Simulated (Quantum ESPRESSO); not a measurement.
# FeS2 (Marcasite): energy over the lowest, no spin polarisation against volume, fitted and tested on a withheld row

The database entry behind the starting cell differs from later determinations by our own check (an axis about 0.6 % short against later determinations), so it need not match the best structure at ambient conditions.

System: FeS2 (Marcasite), 2 Fe and 4 S in the cell, space group Pnnm. From the study “How volume moves the moments of FeS2 (Marcasite)”.

Method: PBE with U = 4.5 eV on Fe d; plane waves with GBRV 1.5 PBE potentials (Quantum ESPRESSO 7.5). Settings shared by all rows: cutoff 544.23 eV, 6×6×6 k-mesh, fermi-dirac occupations, smearing width 0.05 eV. Dashes mark runs that did not finish or were not started for lack of time.

The table, with one value held back:

| volume (factor) | energy over the lowest, no spin polarisation (meV an atom) |
| --- | --- |
| 0.92 | 121.3 |
| 0.96 | ? |
| 1 | 18.3 |
| 1.04 | 0.8 |
| 1.08 | 0.0 |

Q: What energy over the lowest, no spin polarisation should the row at volume = 0.96 factor hold? Fit a suitable law to the other rows.

**Law.** Energy against volume follows the Birch–Murnaghan form, which is a polynomial in the Eulerian strain: second order (which fixes B′ at 4), a parabola in t = (V/1)^(−2/3) − 1. In symbols, E = c0 + c1 t + c2 t², with energy over the lowest, no spin polarisation in meV an atom.

**Fit.** Least squares on 4 rows gives c0 = 18.432, c1 = 1035.39 and c2 = 13363.3.

| volume (factor) | t | computed | fit | computed − fit |
| --- | --- | --- | --- | --- |
| 0.92 | 0.057162 | 121.3 | 121.28 | 0.02 |
| 1 | 0 | 18.3 | 18.43 | -0.13 |
| 1.04 | -0.025808 | 0.8 | 0.61 | 0.19 |
| 1.08 | -0.050013 | 0.0 | 0.07 | -0.07 |

The slope vanishes at t = -0.03874, so the minimum lies at V = 1 × (1 + t)^(−3/2) = 1.061. That is the minimum of this magnetic state alone.

Shape and fractional positions are held, so this modulus can lie above that of a cell free to relax.

**Prediction.** At volume = 0.96 factor, t = 0.027588, so the law predicts 57.17 meV an atom. The computed value is 56.7 meV an atom, 0.47 below the prediction. The row lies between fitted rows, so this is an interpolation.

Measured cost of this study's runs, whether or not they are used above (Quantum ESPRESSO's pw.x, FeS2, 6 atoms, k-mesh 6×6×6, cutoff 544.2 eV), all on 2 MPI ranks of Intel Xeon 6975P-C (Granite Rapids), shared host:

| run | level | runs | wall time |
| --- | --- | --- | --- |
| SCF | PBE+U, spin-polarised | 7 | 2.6 to 3.7 min each |
| SCF (stopped at its time limit) | PBE+U, spin-polarised | 3 | 7.4 to 7.9 min each |
| SCF | PBE+U | 5 | 49 to 61 s each |

[Hosts, paths, dates, database ids (printed as entryN), source tags and the programs' standing remarks are cut or masked in the printed files.]

[Where a cell is said to come from a database of computed structures, the database is the Materials Project.]
